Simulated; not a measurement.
An input for the program (CaTiO3 (Perovskite)):

```yaml
crystal:
  lattice:
    - [5.44, 0.0, 0.0]
    - [0.0, 7.639, 0.0]
    - [0.0, 0.0, 5.38]
  atoms:
    - { symbol: Ca, position: [0.0356, 0.25, 0.00648] }
    - { symbol: Ca, position: [0.9644, 0.75, 0.99352] }
    - { symbol: Ca, position: [0.4644, 0.75, 0.50648] }
    - { symbol: Ca, position: [0.5356, 0.25, 0.49352] }
    - { symbol: Ti, position: [0.5, 0.0, 0.0] }
    - { symbol: Ti, position: [0.5, 0.5, 0.0] }
    - { symbol: Ti, position: [0.0, 0.0, 0.5] }
    - { symbol: Ti, position: [0.0, 0.5, 0.5] }
    - { symbol: O, position: [0.9839, 0.25, 0.5711] }
    - { symbol: O, position: [0.0161, 0.75, 0.4289] }
    - { symbol: O, position: [0.5161, 0.75, 0.0711] }
    - { symbol: O, position: [0.4839, 0.25, 0.9289] }
    - { symbol: O, position: [0.2888, 0.0373, 0.2897] }
    - { symbol: O, position: [0.7112, 0.5373, 0.7103] }
    - { symbol: O, position: [0.2112, 0.9627, 0.7897] }
    - { symbol: O, position: [0.7888, 0.4627, 0.2103] }
    - { symbol: O, position: [0.7112, 0.9627, 0.7103] }
    - { symbol: O, position: [0.2888, 0.4627, 0.2897] }
    - { symbol: O, position: [0.7888, 0.0373, 0.2103] }
    - { symbol: O, position: [0.2112, 0.5373, 0.7897] }
kpoints:
  mp_grid: { grid: [4, 2, 4] }
hamiltonian:
  xc: lda
scf:
  occupations: { method: fixed }
gw:
  n_empty_bands: 433
  ecut_chi: 90
  qp_bands: [v4, c4]
  qp_kpoints: band_edges
  screening: { model: godby_needs }
```

```sh
dft run input.yaml --threads 24 --pin off --max-ram 82944MiB --backend cuda --events-out ev --progress --plain --runs-dir out --devices 1 --max-vram 78GiB
```

Q: Estimate wall time and host memory on 1 × NVIDIA GB200 (shared by 2 runs) with 24 threads of Arm Neoverse V2, shared host.

It took 22 s; on shared hardware allow 11 s to 45 s. Peak host memory was 3.0 GiB. The sizes that set the cost: 4351 plane waves a state, 18 irreducible k points, 513 bands summed, 427 plane waves in the screening and 8 SCF cycles.

The screening grows as filled bands × empty bands × pairs of k points, times the square of the screening basis for the matrix.

[Paths, hosts, dates, memory and timing lines, banners, echoed tables and standing remarks are left out of the program output.]

[Logs are printed without paths, hosts, clocks, repeated set-up lines and the standing remarks that a program may print on its own settings, such as how far it seeks lower states.]

[Runs of the session that timed out or met a known fault of the program may be left out.]

[Cells called generated may have been cut or substituted from an entry of the Crystallography Open Database or the Materials Project.]

[Hosts, paths, dates, database ids (printed as entryN), source tags and the programs' standing remarks are cut or masked in the printed files.]
